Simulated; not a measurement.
# ZnSe (Stilleite, F-43m): optical mode 1 T2, singlet against strain, fitted and tested on a withheld row

System: ZnSe (Stilleite, F-43m), 1 Zn and 1 Se in the cell. From the study “ZnSe (Stilleite, F-43m) under biaxial strain in the (001) plane”.

Method: DFT LDA, scalar-relativistic, plane waves, PAW; PAW set soft_1. Settings shared by all rows: cutoff 420 eV. With the field response the log warns that the k mesh is coarse for the force constants too, so the frequencies are to be taken as unconverged. These are harmonic frequencies at zero temperature: anharmonic shifts, linewidths and thermal expansion are left out. The PAW files were made for PBE; the program adapts parts of them to the functional of the run, but their partial waves stay those of PBE, an approximation that was not tested in this session. Only the zone centre was solved, so an instability at another wavevector cannot show here.

Without the LO-TO term; optical modes are counted from below at rest and tracked from member to member by their patterns, and modes that stay within 0.3 cm⁻¹ of each other stand once; labels, where given, are those at rest; the edges not held and the atoms are relaxed in each cell.

The table, with one value held back:

```tsv
strain (%)	optical mode 1 T2, singlet (cm⁻¹)
-4	235.84
-3	231.12
-2	226.54
-1	222.11
0	217.80
1	?
2	209.70
3	205.86
4	202.15
```

Fit the rows given and predict the optical mode 1 T2, singlet at strain = 1 %.

**Law.** A mode that keeps its pattern shifts smoothly with strain, linearly at first; a cubic holds the slope and its change. In symbols, ω = c0 + c1 x + c2 x² + c3 x³, x in %, with optical mode 1 T2, singlet in cm⁻¹.

**Fit.** Least squares on 8 rows gives c0 = 217.82, c1 = -4.21, c2 = 0.07378 and c3 = -6.7420e-5.

```tsv
strain (%)	computed	fit	computed − fit
-4	235.84	235.845	-0.005
-3	231.12	231.116	0.004
-2	226.54	226.536	0.004
-1	222.11	222.104	0.006
0	217.80	217.820	-0.020
2	209.70	209.695	0.005
3	205.86	205.852	0.008
4	202.15	202.156	-0.006
```

At zero strain the mode shifts by -4.21 cm⁻¹, or -1.93 %, for each percent of strain.

**Prediction.** At strain = 1 % the law predicts 213.684 cm⁻¹. The computed value is 213.69 cm⁻¹, within one unit of its last digit of the prediction. The row lies between fitted rows, so this is an interpolation. The miss is of the size of the rounding of the printed values.

Wall times in the study that this comes from, which may hold more runs than are used here (LDA, ZnSe, 2 atoms, cutoff 420 eV), all on 4 threads of Arm Neoverse V2, shared host:

| run | k-mesh | runs | wall time |
| --- | --- | --- | --- |
| cell relaxation | 8×8×8 | 1 | 3.3 s |
| cell relaxation | 12×12×12 | 9 | 3.2 to 12 s each |
| DFPT phonons | 12×12×12 | 9 | 46 s to 2.9 min each |

[Logs are printed without paths, hosts, clocks, repeated set-up lines and the standing remarks that a program may print on its own settings, such as how far it seeks lower states.]

[Hosts, paths, dates, database ids (printed as entryN), source tags and the programs' standing remarks are cut or masked in the printed files.]
